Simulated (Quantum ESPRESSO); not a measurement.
# The states of the two spins in MnCO3, part 2 of 2

Aim: the densities of states of MnCO3 in the lowest state of several starts.

Quantum ESPRESSO 7.5; PBEsol; plane waves with GBRV 1.5 PBEsol potentials, no spin-orbit coupling.

So far, absolute magnetization (μB): step 2 (the magnetic state) 9.50.

### 3. Post-processing

Level of this step: PBEsol; plane waves with GBRV 1.5 PBEsol potentials, no spin-orbit coupling, projections on orthogonalised atomic orbitals (Quantum ESPRESSO).

Input file projwfc.in:

```
&PROJWFC
  prefix = 'pwscf'
  outdir = './tmp'
  filpdos = 'pdos'
  ngauss = 0
  degauss = 0.01
  DeltaE = 0.05
  Emin = 0.25
  Emax = 14.25
/
```

Run with:

```bash
$ OMP_NUM_THREADS=1 mpirun -n 4 projwfc.x -nk 4 -in projwfc.in > projwfc.out
```

What it wrote:

```text
[banner, memory and clock lines left out]
Program PROJWFC v.7.5 starts

     [... lines left out ...]
     IMPORTANT: XC functional enforced from input :
     Exchange-correlation= PBESOL
                           (   1   4  10   8   0   0   0)
     Any further DFT definition will be discarded
     Please, verify this is what you really want

     G-vector sticks info

     Check: negative core charge=   -0.000031

     negative rho (up, down):  2.373E-04 2.373E-04

     Gaussian broadening (read from input): ngauss,degauss=   0    0.010000

     Calling projwave ....

  Problem Sizes
  natomwfc =           58
  nbnd     =           54
  nkstot   =           80
  npwx     =         2978
  nkb      =          130

     Atomic states used for projection
     (read from pseudopotential files):

     state #   1: atom   1 (Mn1), wfc  1 (l=0 m= 1)
     state #   2: atom   1 (Mn1), wfc  2 (l=1 m= 1)
     state #   3: atom   1 (Mn1), wfc  2 (l=1 m= 2)
     state #   4: atom   1 (Mn1), wfc  2 (l=1 m= 3)
     state #   5: atom   1 (Mn1), wfc  3 (l=0 m= 1)
     state #   6: atom   1 (Mn1), wfc  4 (l=2 m= 1)
     state #   7: atom   1 (Mn1), wfc  4 (l=2 m= 2)
     state #   8: atom   1 (Mn1), wfc  4 (l=2 m= 3)
     state #   9: atom   1 (Mn1), wfc  4 (l=2 m= 4)
     state #  10: atom   1 (Mn1), wfc  4 (l=2 m= 5)
     state #  11: atom   1 (Mn1), wfc  5 (l=1 m= 1)
     state #  12: atom   1 (Mn1), wfc  5 (l=1 m= 2)
     state #  13: atom   1 (Mn1), wfc  5 (l=1 m= 3)
     state #  14: atom   2 (Mn2), wfc  1 (l=0 m= 1)
     state #  15: atom   2 (Mn2), wfc  2 (l=1 m= 1)
     state #  16: atom   2 (Mn2), wfc  2 (l=1 m= 2)
     state #  17: atom   2 (Mn2), wfc  2 (l=1 m= 3)
     state #  18: atom   2 (Mn2), wfc  3 (l=0 m= 1)
     state #  19: atom   2 (Mn2), wfc  4 (l=2 m= 1)
     state #  20: atom   2 (Mn2), wfc  4 (l=2 m= 2)
     state #  21: atom   2 (Mn2), wfc  4 (l=2 m= 3)
     state #  22: atom   2 (Mn2), wfc  4 (l=2 m= 4)
     state #  23: atom   2 (Mn2), wfc  4 (l=2 m= 5)
     state #  24: atom   2 (Mn2), wfc  5 (l=1 m= 1)
     state #  25: atom   2 (Mn2), wfc  5 (l=1 m= 2)
     state #  26: atom   2 (Mn2), wfc  5 (l=1 m= 3)
     state #  27: atom   3 (C  ), wfc  1 (l=0 m= 1)
     state #  28: atom   3 (C  ), wfc  2 (l=1 m= 1)
     state #  29: atom   3 (C  ), wfc  2 (l=1 m= 2)
     state #  30: atom   3 (C  ), wfc  2 (l=1 m= 3)
     state #  31: atom   4 (C  ), wfc  1 (l=0 m= 1)
     state #  32: atom   4 (C  ), wfc  2 (l=1 m= 1)
     state #  33: atom   4 (C  ), wfc  2 (l=1 m= 2)
     state #  34: atom   4 (C  ), wfc  2 (l=1 m= 3)
     state #  35: atom   5 (O  ), wfc  1 (l=0 m= 1)
     state #  36: atom   5 (O  ), wfc  2 (l=1 m= 1)
     state #  37: atom   5 (O  ), wfc  2 (l=1 m= 2)
     state #  38: atom   5 (O  ), wfc  2 (l=1 m= 3)
     state #  39: atom   6 (O  ), wfc  1 (l=0 m= 1)
     state #  40: atom   6 (O  ), wfc  2 (l=1 m= 1)
     state #  41: atom   6 (O  ), wfc  2 (l=1 m= 2)
     state #  42: atom   6 (O  ), wfc  2 (l=1 m= 3)
     state #  43: atom   7 (O  ), wfc  1 (l=0 m= 1)
     state #  44: atom   7 (O  ), wfc  2 (l=1 m= 1)
     state #  45: atom   7 (O  ), wfc  2 (l=1 m= 2)
     state #  46: atom   7 (O  ), wfc  2 (l=1 m= 3)
     state #  47: atom   8 (O  ), wfc  1 (l=0 m= 1)
     state #  48: atom   8 (O  ), wfc  2 (l=1 m= 1)
     state #  49: atom   8 (O  ), wfc  2 (l=1 m= 2)
     state #  50: atom   8 (O  ), wfc  2 (l=1 m= 3)
     state #  51: atom   9 (O  ), wfc  1 (l=0 m= 1)
     state #  52: atom   9 (O  ), wfc  2 (l=1 m= 1)
     state #  53: atom   9 (O  ), wfc  2 (l=1 m= 2)
     state #  54: atom   9 (O  ), wfc  2 (l=1 m= 3)
     state #  55: atom  10 (O  ), wfc  1 (l=0 m= 1)
     state #  56: atom  10 (O  ), wfc  2 (l=1 m= 1)
     state #  57: atom  10 (O  ), wfc  2 (l=1 m= 2)
     state #  58: atom  10 (O  ), wfc  2 (l=1 m= 3)

 [... projections of the bands left out ...]

Lowdin Charges:

     Atom #   1: total charge =  14.5100, s =  2.3698, p =  6.8769, d =  5.2633,
                 spin up      =   9.6031, s =  1.2011,
                 spin up      =   9.6031, p =  3.4540, pz=  1.1607, px=  1.1467, py=  1.1467,
                 spin up      =   9.6031, d =  4.9479, dz2=  0.9947, dxz=  0.9875, dyz=  0.9875, dx2-y2=  0.9891, dxy=  0.9891,
                 spin down    =   4.9069, s =  1.1687,
                 spin down    =   4.9069, p =  3.4228, pz=  1.1508, px=  1.1360, py=  1.1360,
                 spin down    =   4.9069, d =  0.3154, dz2=  0.0367, dxz=  0.0836, dyz=  0.0836, dx2-y2=  0.0558, dxy=  0.0558,
                 polarization =   4.6962, s =  0.0324, p =  0.0312, d =  4.6325,
     Atom #   2: total charge =  14.5100, s =  2.3698, p =  6.8769, d =  5.2633,
                 spin up      =   4.9069, s =  1.1687,
                 spin up      =   4.9069, p =  3.4228, pz=  1.1508, px=  1.1360, py=  1.1360,
                 spin up      =   4.9069, d =  0.3154, dz2=  0.0367, dxz=  0.0836, dyz=  0.0836, dx2-y2=  0.0558, dxy=  0.0558,
                 spin down    =   9.6031, s =  1.2011,
                 spin down    =   9.6031, p =  3.4540, pz=  1.1607, px=  1.1467, py=  1.1467,
                 spin down    =   9.6031, d =  4.9479, dz2=  0.9947, dxz=  0.9875, dyz=  0.9875, dx2-y2=  0.9891, dxy=  0.9891,
                 polarization =  -4.6962, s = -0.0324, p = -0.0312, d = -4.6325,
     Atom #   3: total charge =   3.2951, s =  0.7956, p =  2.4995, d =  0.0000,
                 spin up      =   1.6477, s =  0.3978,
                 spin up      =   1.6477, p =  1.2499, pz=  0.4234, px=  0.4133, py=  0.4133,
                 spin up      =   1.6477, d =  0.0000, dz2=  0.0000, dxz=  0.0000, dyz=  0.0000, dx2-y2=  0.0000, dxy=  0.0000,
                 spin down    =   1.6474, s =  0.3978,
                 spin down    =   1.6474, p =  1.2496, pz=  0.4231, px=  0.4132, py=  0.4132,
                 spin down    =   1.6474, d =  0.0000, dz2=  0.0000, dxz=  0.0000, dyz=  0.0000, dx2-y2=  0.0000, dxy=  0.0000,
                 polarization =   0.0003, s =  0.0000, p =  0.0003, d =  0.0000,
     Atom #   4: total charge =   3.2951, s =  0.7956, p =  2.4995, d =  0.0000,
                 spin up      =   1.6474, s =  0.3978,
                 spin up      =   1.6474, p =  1.2496, pz=  0.4231, px=  0.4132, py=  0.4132,
                 spin up      =   1.6474, d =  0.0000, dz2=  0.0000, dxz=  0.0000, dyz=  0.0000, dx2-y2=  0.0000, dxy=  0.0000,
                 spin down    =   1.6477, s =  0.3978,
                 spin down    =   1.6477, p =  1.2499, pz=  0.4234, px=  0.4133, py=  0.4133,
                 spin down    =   1.6477, d =  0.0000, dz2=  0.0000, dxz=  0.0000, dyz=  0.0000, dx2-y2=  0.0000, dxy=  0.0000,
                 polarization =  -0.0003, s = -0.0000, p = -0.0003, d =  0.0000,
     Atom #   5: total charge =   6.3447, s =  1.5730, p =  4.7717, d =  0.0000,
                 spin up      =   3.1725, s =  0.7865,
                 spin up      =   3.1725, p =  2.3860, pz=  0.8064, px=  0.8390, py=  0.7406,
                 spin up      =   3.1725, d =  0.0000, dz2=  0.0000, dxz=  0.0000, dyz=  0.0000, dx2-y2=  0.0000, dxy=  0.0000,
                 spin down    =   3.1722, s =  0.7865,
                 spin down    =   3.1722, p =  2.3857, pz=  0.8063, px=  0.8331, py=  0.7463,
                 spin down    =   3.1722, d =  0.0000, dz2=  0.0000, dxz=  0.0000, dyz=  0.0000, dx2-y2=  0.0000, dxy=  0.0000,
                 polarization =   0.0003, s = -0.0000, p =  0.0003, d =  0.0000,
     Atom #   6: total charge =   6.3447, s =  1.5730, p =  4.7717, d =  0.0000,
                 spin up      =   3.1725, s =  0.7865,
                 spin up      =   3.1725, p =  2.3860, pz=  0.8064, px=  0.8328, py=  0.7468,
                 spin up      =   3.1725, d =  0.0000, dz2=  0.0000, dxz=  0.0000, dyz=  0.0000, dx2-y2=  0.0000, dxy=  0.0000,
                 spin down    =   3.1722, s =  0.7865,
                 spin down    =   3.1722, p =  2.3857, pz=  0.8063, px=  0.8384, py=  0.7410,
                 spin down    =   3.1722, d =  0.0000, dz2=  0.0000, dxz=  0.0000, dyz=  0.0000, dx2-y2=  0.0000, dxy=  0.0000,
                 polarization =   0.0003, s = -0.0000, p =  0.0003, d =  0.0000,
     Atom #   7: total charge =   6.3447, s =  1.5730, p =  4.7717, d =  0.0000,
                 spin up      =   3.1725, s =  0.7865,
                 spin up      =   3.1725, p =  2.3860, pz=  0.8064, px=  0.6976, py=  0.8820,
                 spin up      =   3.1725, d =  0.0000, dz2=  0.0000, dxz=  0.0000, dyz=  0.0000, dx2-y2=  0.0000, dxy=  0.0000,
                 spin down    =   3.1722, s =  0.7865,
                 spin down    =   3.1722, p =  2.3857, pz=  0.8063, px=  0.6975, py=  0.8818,
                 spin down    =   3.1722, d =  0.0000, dz2=  0.0000, dxz=  0.0000, dyz=  0.0000, dx2-y2=  0.0000, dxy=  0.0000,
                 polarization =   0.0003, s = -0.0000, p =  0.0003, d =  0.0000,
     Atom #   8: total charge =   6.3447, s =  1.5730, p =  4.7717, d =  0.0000,
                 spin up      =   3.1722, s =  0.7865,
                 spin up      =   3.1722, p =  2.3857, pz=  0.8063, px=  0.6975, py=  0.8818,
                 spin up      =   3.1722, d =  0.0000, dz2=  0.0000, dxz=  0.0000, dyz=  0.0000, dx2-y2=  0.0000, dxy=  0.0000,
                 spin down    =   3.1725, s =  0.7865,
                 spin down    =   3.1725, p =  2.3860, pz=  0.8064, px=  0.6976, py=  0.8820,
                 spin down    =   3.1725, d =  0.0000, dz2=  0.0000, dxz=  0.0000, dyz=  0.0000, dx2-y2=  0.0000, dxy=  0.0000,
                 polarization =  -0.0003, s =  0.0000, p = -0.0003, d =  0.0000,
     Atom #   9: total charge =   6.3447, s =  1.5730, p =  4.7717, d =  0.0000,
                 spin up      =   3.1722, s =  0.7865,
                 spin up      =   3.1722, p =  2.3857, pz=  0.8063, px=  0.8331, py=  0.7463,
                 spin up      =   3.1722, d =  0.0000, dz2=  0.0000, dxz=  0.0000, dyz=  0.0000, dx2-y2=  0.0000, dxy=  0.0000,
                 spin down    =   3.1725, s =  0.7865,
                 spin down    =   3.1725, p =  2.3860, pz=  0.8064, px=  0.8390, py=  0.7406,
                 spin down    =   3.1725, d =  0.0000, dz2=  0.0000, dxz=  0.0000, dyz=  0.0000, dx2-y2=  0.0000, dxy=  0.0000,
                 polarization =  -0.0003, s =  0.0000, p = -0.0003, d =  0.0000,
     Atom #  10: total charge =   6.3447, s =  1.5730, p =  4.7717, d =  0.0000,
                 spin up      =   3.1722, s =  0.7865,
                 spin up      =   3.1722, p =  2.3857, pz=  0.8063, px=  0.8384, py=  0.7410,
                 spin up      =   3.1722, d =  0.0000, dz2=  0.0000, dxz=  0.0000, dyz=  0.0000, dx2-y2=  0.0000, dxy=  0.0000,
                 spin down    =   3.1725, s =  0.7865,
                 spin down    =   3.1725, p =  2.3860, pz=  0.8064, px=  0.8328, py=  0.7468,
                 spin down    =   3.1725, d =  0.0000, dz2=  0.0000, dxz=  0.0000, dyz=  0.0000, dx2-y2=  0.0000, dxy=  0.0000,
                 polarization =  -0.0003, s =  0.0000, p = -0.0003, d =  0.0000,
     Spilling Parameter:   0.0043
```

It took 3 s on 4 MPI ranks of Arm Neoverse V2, shared host; peak memory 0.32 GiB; 13 s of CPU time.

The density of states has structure finer than the step of the table below, so its rows give means over 0.5 eV, whole bins alone (the curve runs from -9.00 to 5.05 eV). Peaks (eV: height): up = down -4.55: 4.98, -2.75: 7.46, -1.35: 7.32, 1.45: 7.71; Mn1 d up = Mn2 d down -2.75: 6.48, -1.35: 4.96; Mn1 d down = Mn2 d up 1.45: 7.09, 2.05: 2.06, 2.55: 2; C3 p up -8.55: 0.422, 1.25: 0.157, 2.05: 0.403, 2.90: 0.434; C3 p down -8.55: 0.421, 1.30: 0.152, 2.05: 0.423, 2.90: 0.422.

Gaussian broadening of 0.136 eV on the SCF mesh. The density of states by energy, zero at the Fermi level; means over each step; values in states/eV/cell:

| energy (eV) | up = down | Mn1 d up = Mn2 d down | Mn1 d down = Mn2 d up | C3 p up | C3 p down | O5 p up | O5 p down |
| --- | --- | --- | --- | --- | --- | --- | --- |
| -8.5 | 2.08 | 0.0381 | 0.0169 | 0.332 | 0.331 | 0.203 | 0.203 |
| -8.0 | 0.372 | 0.00838 | 0.00338 | 0.0706 | 0.0705 | 0.0350 | 0.0350 |
| -7.5 | 0.00687 | 2.6e-5 | 0 | 0.00145 | 0.00145 | 6.4e-4 | 6.4e-4 |
| -7.0 | 0.00372 | 4.8e-4 | 8.9e-5 | 2.5e-5 | 2.5e-5 | 4.6e-4 | 4.6e-4 |
| -6.5 | 1.47 | 0.139 | 0.0264 | 0.00710 | 0.00712 | 0.188 | 0.187 |
| -6.0 | 3.40 | 0.381 | 0.0755 | 0.00991 | 0.00992 | 0.441 | 0.440 |
| -5.5 | 4.20 | 0.216 | 0.105 | 0.00984 | 0.00975 | 0.593 | 0.594 |
| -5.0 | 2.89 | 0.211 | 0.0435 | 0.00801 | 0.00799 | 0.419 | 0.417 |
| -4.5 | 3.72 | 0.328 | 0.0582 | 0.00919 | 0.00918 | 0.533 | 0.536 |
| -4.0 | 3.01 | 0.357 | 0.0406 | 0.0207 | 0.0207 | 0.411 | 0.411 |
| -3.5 | 1.30 | 0.0863 | 0.0272 | 0.00845 | 0.00858 | 0.188 | 0.190 |
| -3.0 | 2.46 | 2.17 | 0.0129 | 0.0111 | 0.0114 | 0.0385 | 0.0392 |
| -2.5 | 3.54 | 2.97 | 0.0170 | 0.0134 | 0.0135 | 0.0825 | 0.0813 |
| -2.0 | 0.00264 | 0.00208 | 1.6e-5 | 1.0e-5 | 1.0e-5 | 8.5e-5 | 7.9e-5 |
| -1.5 | 3.18 | 2.15 | 0.0533 | 0.0226 | 0.0218 | 0.135 | 0.133 |
| -1.0 | 0.819 | 0.560 | 0.00912 | 0.00441 | 0.00443 | 0.0353 | 0.0346 |
| -0.5 | 0 | 0 | 0 | 0 | 0 | 0 | 0 |
| 0.0 | 0 | 0 | 0 | 0 | 0 | 0 | 0 |
| 0.5 | 3.4e-5 | 0 | 2.5e-5 | 0 | 0 | 0 | 0 |
| 1.0 | 1.08 | 0.00763 | 0.896 | 0.0433 | 0.0420 | 0.00795 | 0.00805 |
| 1.5 | 4.90 | 0.0166 | 4.45 | 0.0722 | 0.0718 | 0.0268 | 0.0271 |
| 2.0 | 2.18 | 0.0133 | 1.20 | 0.228 | 0.237 | 0.0610 | 0.0599 |
| 2.5 | 2.29 | 0.00581 | 1.50 | 0.135 | 0.129 | 0.0453 | 0.0466 |
| 3.0 | 2.21 | 0.0131 | 0.601 | 0.362 | 0.355 | 0.0916 | 0.0933 |
| 3.5 | 1.59 | 0.0156 | 0.466 | 0.212 | 0.221 | 0.0712 | 0.0692 |
| 4.0 | 0.346 | 0.00154 | 0.0380 | 0.0211 | 0.0206 | 0.0108 | 0.0110 |
| 4.5 | 0.563 | 7.9e-4 | 0.0189 | 0.0162 | 0.0154 | 0.0146 | 0.0148 |

### 4. What came out

| Quantity | Value |
| --- | --- |
| state | antiferromagnetic |
| largest moment in a sphere | 4.16 μB |

Distinct peaks of the density of states (up = down) stand at -5.60, -4.55, -2.75, -1.35 and 1.45 eV; the one at 1.45 eV is strongest. These are Kohn–Sham states without spin–orbit coupling, on the mesh of the self-consistent run. The moments are opposed on like sites, so the totals of the two spins are equal and the projections on single atoms show the splitting. No Hubbard term acts here. In such compounds local and semilocal functionals without one often delocalise the d electrons, and can shrink or lose moments and miss the size, sign and order of the couplings.

[Logs and program files are shortened in this print: banners, set-up blocks, solver, clock and traceback lines can be left out without a mark of their own.]

[Logs are printed without paths, hosts, clocks, repeated set-up lines and the standing remarks that a program may print on its own settings, such as how far it seeks lower states.]

[Hosts, paths, dates, database ids (printed as entryN), source tags and the programs' standing remarks are cut or masked in the printed files.]

[Where a cell is said to come from a database of computed structures, the database is the Materials Project.]
